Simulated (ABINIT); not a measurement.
**Converging GW for FeS2 (Marcasite) in ABINIT**

What does each rung of G0W0 on FeS2 (Marcasite) cost, and what does it buy?

Method: PBE and many-body steps on it, plane waves, in ABINIT 10.8.3.

### 1. Set-up

The structure is orthorhombic, space group Pnnm (No. 58). The conventional cell has a = 4.445 Å, b = 5.425 Å, c = 3.386 Å, α = 90.00°, β = 90.00°, γ = 90.00°. Nearest to Fe lie 6 S at 2.24 to 2.25 Å. Nearest to S lie 1 S at 2.21 Å and 3 Fe at 2.24 to 2.25 Å. Farther neighbours and most contacts between anions are not listed.

The cell and positions come from the Crystallography Open Database and are kept as given unless a step says otherwise.

### 2. Empty states on the mesh, 4×2×4 mesh, 297 bands

This step: ABINIT 10.8.3; DFT, PBE, plane waves, norm-conserving pseudopotentials.

The sums over transitions need many empty states on a uniform mesh; this step solves for them.

File run.abi:

```
acell 3*1.0 Angstrom
rprim 
  4.444600000000 0.000000000000 0.000000000000
  0.000000000000 5.424600000000 0.000000000000
  0.000000000000 0.000000000000 3.386400000000
ntypat 2
znucl 26 16
natom 6
typat 1 1 2 2 2 2
xred 
  0.000000000000 0.000000000000 0.000000000000
  0.500000000000 0.500000000000 0.500000000000
  0.200400000000 0.378700000000 0.000000000000
  0.799600000000 0.621300000000 0.000000000000
  0.700400000000 0.121300000000 0.500000000000
  0.299600000000 0.878700000000 0.500000000000
pp_dirpath "pseudos"
pseudos "Fe.upf, S.upf"
ecut 41
ngkpt 4 2 4
nshiftk 1
shiftk 0 0 0
kptopt 1
chksymbreak 0
iscf -2
irdden 1
istwfk *1
nband 297
nbdbuf 26
tolwfr 1e-09
nstep 60
prtvol 0
indata_prefix "in"
outdata_prefix "out"
tmpdata_prefix "tmp"
```

Launch:

```
> OMP_NUM_THREADS=1 mpirun -n 16 abinit run.abi > log
```

Numbers of over 12 decimals in the logs are rounded to 6 here.

The log of the run:

```text
.Version 10.8.3 of ABINIT. v10.8.2 released Aug 2026.

 Symmetries : space group Pn n m (# 58); Bravais oP (primitive ortho.)
[... echo of the input left out ...]
== DATASET  1 ==================================================================
-   mpi_nproc: 16, omp_nthreads: 1 (-1 if OMP is not activated)
-    --> not optimal distribution: autoparal keyword recommended in input file <--

--- !DatasetInfo
iteration_state: {dtset: 1, }
dimensions: {natom: 6, nkpt: 18, mband: 297, nsppol: 1, nspinor: 1, nspden: 1, mpw: 6944, }
cutoff_energies: {ecut:  41.0, pawecutdg:  -1.0, }
[...]
4.39931    4.42599    4.44306    4.44379    4.44923    4.45066    4.46645    4.47808
   4.47918    4.51691    4.51780    4.54292    4.55020    4.55252    4.55567    4.55862
   4.56532
 prteigrs : prtvol=0 or 1, do not print more k-points.

== END DATASET(S) ==============================================================
================================================================================

 -outvars: echo values of variables after computation  --------
            nband         297
             nkpt          18
          spgroup          58
 [... the other variables as echoed above ...]

 Calculation completed.
```

The job ended after 6.6 min (16 MPI ranks of Arm Neoverse N1, shared host; peak memory 1.9 GiB; 1.8 h of CPU time).

Numbers from this step:

```yaml
gap: 0.8106 eV
k_of_the_valence_top: 0, 0.5, 0.25
k_of_the_conduction_bottom: 0, 0.5, 0.5
least_direct_gap: 1.134 eV
k_points_computed: 18
lowest_point_of_the_top_converged_band_above_the_valence_top: 104.0648 eV
```

On this mesh the gap is 0.811 eV.

The density comes from a self-consistent run that is not shown.

### 3. Screening, 4×2×4 mesh, 58 bands, screening to 76.2 eV

The RPA dielectric matrix is built and inverted for each q.

This step: RPA screening on PBE, plane waves, norm-conserving pseudopotentials.

run.abi, as its differences from that of step 2:

```diff
@@ -24,10 +24,11 @@
 chksymbreak 0
-iscf -2
-irdden 1
 istwfk *1
-nband 297
-nbdbuf 26
-tolwfr 1e-09
-nstep 60
-prtvol 0
+occopt 1
+irdwfk 1
+optdriver 3
+nband 58
+ecuteps 2.8
+inclvkb 2
+awtr 1
+symchi 1
 indata_prefix "in"
```

The log of the run:

```text
.Version 10.8.3 of ABINIT. v10.8.2 released Aug 2026.

 Symmetries : space group Pn n m (# 58); Bravais oP (primitive ortho.)
[... echo of the input left out ...]
== DATASET  1 ==================================================================
-   mpi_nproc: 16, omp_nthreads: 1 (-1 if OMP is not activated)

--- !DatasetInfo
iteration_state: {dtset: 1, }
dimensions: {natom: 6, nkpt: 18, mband: 58, nsppol: 1, nspinor: 1, nspden: 1, mpw: 6944, }
cutoff_energies: {ecut:  41.0, pawecutdg:  -1.0, }
electrons: {nelect:   5.60000000E+01, charge:   0.00000000E+00, occopt:   1.00000000E+00, tsmear:   1.00000000E-02, }

 SCREENING: Calculation of the susceptibility and dielectric matrices

 Based on a program developped by R.W. Godby, V. Olevano, G. Onida, and L. Reining.
 Incorporated in ABINIT by V. Olevano, G.-M. Rignanese, and M. Torrent.
.Using double precision arithmetic ; gwpc =  8

[... cell and pseudopotentials left out ...]
--------------------------------------------------------------------------------

 ==== K-mesh for the wavefunctions ====
 Number of points in the irreducible wedge :    18
[... list of points left out ...]
 Together with  8 symmetry operations and time-reversal symmetry
 yields    32 points in the full Brillouin Zone.

 ==== Q-mesh for the screening function ====
 Number of points in the irreducible wedge :    18
[... list of points left out ...]
 Together with  8 symmetry operations and time-reversal symmetry
 yields    32 points in the full Brillouin Zone.

 setmesh: FFT mesh size selected  =    32x   40x   24
          total number of points  =        30720

 vcoul_init : cutoff-mode = AUXILIARY_FUNCTION
 q-points for optical limit:   1
     1)      0.000010    0.000020    0.000030

- screening: taking advantage of time-reversal symmetry
- Maximum band index for partially occupied states nbvw = 28
- Remaining bands to be divided among processors   nbcw = 30
- Number of bands treated by each node ~1

 Number of electrons calculated from density =   56.0000; Expected =   56.0000
 average of density, n =  0.101637
 r_s =    1.3293
 omega_plasma =   30.7526 [eV]

 calculating chi0 at frequencies [eV] :
  1    0.000000E+00    0.000000E+00
  2    0.000000E+00    3.075261E+01

--------------------------------------------------------------------------------
  q-point number  1        q = ( 0.000000, 0.000000, 0.000000) [r.l.u.]
--------------------------------------------------------------------------------
[... chi0 elements left out ...]
 For q-point:  0.000010 0.000020 0.000030
  dielectric constant =  19.9924
  dielectric constant without local fields =  20.4223

  Average fulfillment of the sum rule on Im[epsilon] for q-point    1 :     29.06  [%]
[... wings left out ...]
  q-point number  2        q = ( 0.250000, 0.000000, 0.000000) [r.l.u.]
--------------------------------------------------------------------------------
[... chi0 elements left out ...]
  Average fulfillment of the sum rule on Im[epsilon] for q-point    2 :     44.92  [%]

 [... 16 further q-points ...]
```

The job ended after 41 s (16 MPI ranks; peak memory 6 GiB).

Numbers from this step:

| Property | Result |
| --- | --- |
| ε∞ with local fields, on this mesh, along the program's q direction | 19.99 |
| the same without local fields | 20.42 |
| plasma frequency | 30.75 eV |
| plane waves in the screening matrix | 121 |

Local fields lower ε∞ by 2 %. On a Γ-centred mesh this coarse the value itself is usually too large, while a short band sum pulls it down.

### 4. 58 bands, 76.2 eV

The self-energy is evaluated for the states that the input lists, and the levels follow from it, in one-shot runs by the linearised quasiparticle equation.

This step: G0W0 on PBE, plane waves, norm-conserving pseudopotentials.

run.abi, as its differences from that of step 3:

```diff
@@ -27,8 +27,19 @@
 irdwfk 1
-optdriver 3
+optdriver 4
 nband 58
+gwcalctyp 0
+ecutsigx 41
+symsigma 1
+nkptgw 3
+kptgw 
+  0.0000000000 0.5000000000 0.2500000000
+  0.0000000000 0.5000000000 0.5000000000
+  0.0000000000 0.0000000000 0.0000000000
+bdgw 
+  27 30
+  27 30
+  27 30
 ecuteps 2.8
-inclvkb 2
-awtr 1
-symchi 1
+irdscr 1
+ppmodel 1
 indata_prefix "in"
```

The log of the run:

```text
.Version 10.8.3 of ABINIT. v10.8.2 released Aug 2026.

 Symmetries : space group Pn n m (# 58); Bravais oP (primitive ortho.)
[... echo of the input left out ...]
== DATASET  1 ==================================================================
-   mpi_nproc: 16, omp_nthreads: 1 (-1 if OMP is not activated)

--- !DatasetInfo
iteration_state: {dtset: 1, }
dimensions: {natom: 6, nkpt: 18, mband: 58, nsppol: 1, nspinor: 1, nspden: 1, mpw: 6944, }
cutoff_energies: {ecut:  41.0, pawecutdg:  -1.0, }
electrons: {nelect:   5.60000000E+01, charge:   0.00000000E+00, occopt:   1.00000000E+00, tsmear:   1.00000000E-02, }

 SIGMA: Calculation of the GW corrections

 Based on a program developped by R.W. Godby, V. Olevano, G. Onida, and L. Reining.
 Incorporated in ABINIT by V. Olevano, G.-M. Rignanese, and M. Torrent.
.Using double precision arithmetic ; gwpc =  8

[... cell and pseudopotentials left out ...]
--------------------------------------------------------------------------------

 ==== K-mesh for the wavefunctions ====
 Number of points in the irreducible wedge :    18
[... list of points left out ...]
 Together with  8 symmetry operations and time-reversal symmetry
 yields    32 points in the full Brillouin Zone.

 ==== Q-mesh for screening function ====
 Number of points in the irreducible wedge :    18
[... list of points left out ...]
 Together with  8 symmetry operations and time-reversal symmetry
 yields    32 points in the full Brillouin Zone.

 vcoul_init : cutoff-mode = AUXILIARY_FUNCTION
 q-points for optical limit:   1
     1)      0.000010    0.000020    0.000030
 setmesh: FFT mesh size selected  =    50x   60x   40
          total number of points  =       120000

 Number of electrons calculated from density =   56.0000; Expected =   56.0000
 average of density, n =  0.101637
 r_s =    1.3293
 omega_plasma =   30.7526 [eV]

 === KS Band Gaps ===
  >>>> For spin  1
   Minimum direct gap =   1.1345 [eV], located at k-point      :   0.0000  0.5000  0.5000
   Fundamental gap    =   0.8106 [eV], Top of valence bands at :   0.0000  0.5000  0.2500
                                       Bottom of conduction at :   0.0000  0.5000  0.5000
 SIGMA fundamental parameters:
 PLASMON POLE MODEL  1
 number of plane-waves for SigmaX                 6907
 number of plane-waves for SigmaC and W            121
 number of plane-waves for wavefunctions          6907
 number of bands                                    58
 number of independent spin polarizations            1
 number of spinorial components                      1
 number of k-points in IBZ                          18
 number of q-points in IBZ                          18
 number of symmetry operations                       8
 number of k-points in BZ                           32
 number of q-points in BZ                           32
 number of frequencies for dSigma/dE                 9
 frequency step for dSigma/dE [eV]                0.25
 number of omega for Sigma on real axis              0
 max omega for Sigma on real axis  [eV]           0.00
 zcut for avoiding poles [eV]                     0.10

 EPSILON^-1 parameters (SCR file):
 dimension of the eps^-1 matrix on file            121
 dimension of the eps^-1 matrix used               121
 number of plane-waves for wavefunctions          6907
 number of bands                                    58
 number of q-points in IBZ                          18
 number of frequencies                               2
 number of real frequencies                          1
 number of imag frequencies                          1

 matrix elements of self-energy operator (all in [eV])

 Perturbative Calculation

--- !SelfEnergy_ee
iteration_state: {dtset: 1, }
kpoint     : [   0.000,    0.500,    0.250, ]
spin       : 1
KS_gap     :    1.334
QP_gap     :    1.672
Delta_QP_KS:    0.338
data: !SigmaeeData |
     Band     E0 <VxcDFT>   SigX SigC(E0)      Z dSigC/dE  Sig(E)    E-E0       E
       27   9.279 -25.350 -30.028   6.251   0.711  -0.406 -24.232   1.118  10.398
       28   9.279 -25.350 -30.028   6.251   0.711  -0.406 -24.232   1.118  10.398
       29  10.614 -23.283 -17.847  -3.450   0.733  -0.364 -21.827   1.456  12.070
       30  10.614 -23.283 -17.847  -3.450   0.733  -0.364 -21.827   1.456  12.070

--- !SelfEnergy_ee
iteration_state: {dtset: 1, }
kpoint     : [   0.000,    0.500,    0.500, ]
spin       : 1
KS_gap     :    1.134
QP_gap     :    1.558
Delta_QP_KS:    0.424
data: !SigmaeeData |
     Band     E0 <VxcDFT>   SigX SigC(E0)      Z dSigC/dE  Sig(E)    E-E0       E
       27   8.956 -27.082 -32.596   7.235   0.693  -0.442 -25.889   1.193  10.149
       28   8.956 -27.082 -32.596   7.235   0.693  -0.442 -25.889   1.193  10.149
[...]
--- !SelfEnergy_ee
iteration_state: {dtset: 1, }
kpoint     : [   0.000,    0.000,    0.000, ]
spin       : 1
KS_gap     :    1.739
QP_gap     :    1.460
Delta_QP_KS:   -0.279
data: !SigmaeeData |
     Band     E0 <VxcDFT>   SigX SigC(E0)      Z dSigC/dE  Sig(E)    E-E0       E
[...]
28   8.753 -25.487 -27.657   3.924   0.712  -0.404 -24.238   1.249  10.002
       29  10.492 -13.170  -9.432  -2.516   0.794  -0.259 -12.200   0.970  11.463
       30  10.678 -26.700 -22.327  -2.246   0.715  -0.398 -25.178   1.522  12.200

== END DATASET(S) ==============================================================
================================================================================

 -outvars: echo values of variables after computation  --------
           etotal      0.0000000000E+00
            nband          58
             nkpt          18
          spgroup          58
 [... the other variables as echoed above ...]

 Calculation completed.
```

Wall time 8.1 s (16 MPI ranks); peak memory 3.3 GiB.

Numbers from this step:

```yaml
g0w0_gap_on_the_points_computed: 1.065 eV
starting_gap_on_the_mesh: 0.8106 eV
k_of_the_valence_top: 0, 0.5, 0.25
k_of_the_conduction_bottom: 0, 0, 0
z_at_the_valence_top: 0.711
z_at_the_conduction_bottom: 0.794
least_direct_g0w0_gap_on_the_computed_points: 1.461 eV
```

The gap on the mesh goes from 0.81 eV to 1.06 eV, a correction of +0.25 eV.

### 5. Screening, 4×2×4 mesh, 127 bands, screening to 141.5 eV

This step: RPA screening on PBE, plane waves, norm-conserving pseudopotentials.

run.abi, as its differences from that of step 4:

```diff
@@ -27,19 +27,8 @@
 irdwfk 1
-optdriver 4
-nband 58
-gwcalctyp 0
-ecutsigx 41
-symsigma 1
-nkptgw 3
-kptgw 
-  0.0000000000 0.5000000000 0.2500000000
-  0.0000000000 0.5000000000 0.5000000000
-  0.0000000000 0.0000000000 0.0000000000
-bdgw 
-  27 30
-  27 30
-  27 30
-ecuteps 2.8
-irdscr 1
-ppmodel 1
+optdriver 3
+nband 127
+ecuteps 5.2
+inclvkb 2
+awtr 1
+symchi 1
 indata_prefix "in"
```

The log of the run:

```text
.Version 10.8.3 of ABINIT. v10.8.2 released Aug 2026.

 Symmetries : space group Pn n m (# 58); Bravais oP (primitive ortho.)
[... echo of the input left out ...]
== DATASET  1 ==================================================================
-   mpi_nproc: 16, omp_nthreads: 1 (-1 if OMP is not activated)

--- !DatasetInfo
iteration_state: {dtset: 1, }
dimensions: {natom: 6, nkpt: 18, mband: 127, nsppol: 1, nspinor: 1, nspden: 1, mpw: 6944, }
cutoff_energies: {ecut:  41.0, pawecutdg:  -1.0, }
electrons: {nelect:   5.60000000E+01, charge:   0.00000000E+00, occopt:   1.00000000E+00, tsmear:   1.00000000E-02, }

 SCREENING: Calculation of the susceptibility and dielectric matrices

 Based on a program developped by R.W. Godby, V. Olevano, G. Onida, and L. Reining.
 Incorporated in ABINIT by V. Olevano, G.-M. Rignanese, and M. Torrent.
.Using double precision arithmetic ; gwpc =  8

[... cell and pseudopotentials left out ...]
--------------------------------------------------------------------------------

 ==== K-mesh for the wavefunctions ====
 Number of points in the irreducible wedge :    18
[... list of points left out ...]
 Together with  8 symmetry operations and time-reversal symmetry
 yields    32 points in the full Brillouin Zone.

 ==== Q-mesh for the screening function ====
 Number of points in the irreducible wedge :    18
[... list of points left out ...]
 Together with  8 symmetry operations and time-reversal symmetry
 yields    32 points in the full Brillouin Zone.

 setmesh: FFT mesh size selected  =    40x   48x   30
          total number of points  =        57600

 vcoul_init : cutoff-mode = AUXILIARY_FUNCTION
 q-points for optical limit:   1
     1)      0.000010    0.000020    0.000030

- screening: taking advantage of time-reversal symmetry
- Maximum band index for partially occupied states nbvw = 28
- Remaining bands to be divided among processors   nbcw = 99
- Number of bands treated by each node ~6

 Number of electrons calculated from density =   56.0000; Expected =   56.0000
 average of density, n =  0.101637
 r_s =    1.3293
 omega_plasma =   30.7526 [eV]

 calculating chi0 at frequencies [eV] :
  1    0.000000E+00    0.000000E+00
  2    0.000000E+00    3.075261E+01

--------------------------------------------------------------------------------
  q-point number  1        q = ( 0.000000, 0.000000, 0.000000) [r.l.u.]
--------------------------------------------------------------------------------
[... chi0 elements left out ...]
 For q-point:  0.000010 0.000020 0.000030
  dielectric constant =  19.7531
  dielectric constant without local fields =  20.4953

  Average fulfillment of the sum rule on Im[epsilon] for q-point    1 :     50.07  [%]
[... wings left out ...]
  q-point number  2        q = ( 0.250000, 0.000000, 0.000000) [r.l.u.]
--------------------------------------------------------------------------------
[... chi0 elements left out ...]
  Average fulfillment of the sum rule on Im[epsilon] for q-point    2 :     59.11  [%]

 [... 16 further q-points ...]
```

Run time: 5.3 min. Hardware: 16 MPI ranks; peak memory 11 GiB.

Numbers from this step:

```
ε∞ with local fields, on this mesh, along the program's q direction : 19.75
the same without local fields                                       : 20.50
plasma frequency                                                    : 30.75 eV
plane waves in the screening matrix                                 : 321
```

(Part 1 of 2 ends here.)

[Paths, hosts, dates, memory and timing lines, banners, echoed tables and standing remarks are left out of the program output.]

[Logs are printed without paths, hosts, clocks, repeated set-up lines and the standing remarks that a program may print on its own settings, such as how far it seeks lower states.]

[Runs of the session that timed out or met a known fault of the program may be left out.]

[Hosts, paths, dates, database ids (printed as entryN), source tags and the programs' standing remarks are cut or masked in the printed files.]

[G0W0 gaps are taken among the corrected bands and points alone; a level outside them can change the order at an edge.]

[Where the unnamed code stands beside ABINIT at settings called matched, ABINIT's density can come from a denser mesh and the files from another edition; pairs whose starting gaps differed by over 0.03 eV were left out, so agreement reads better than it is.]
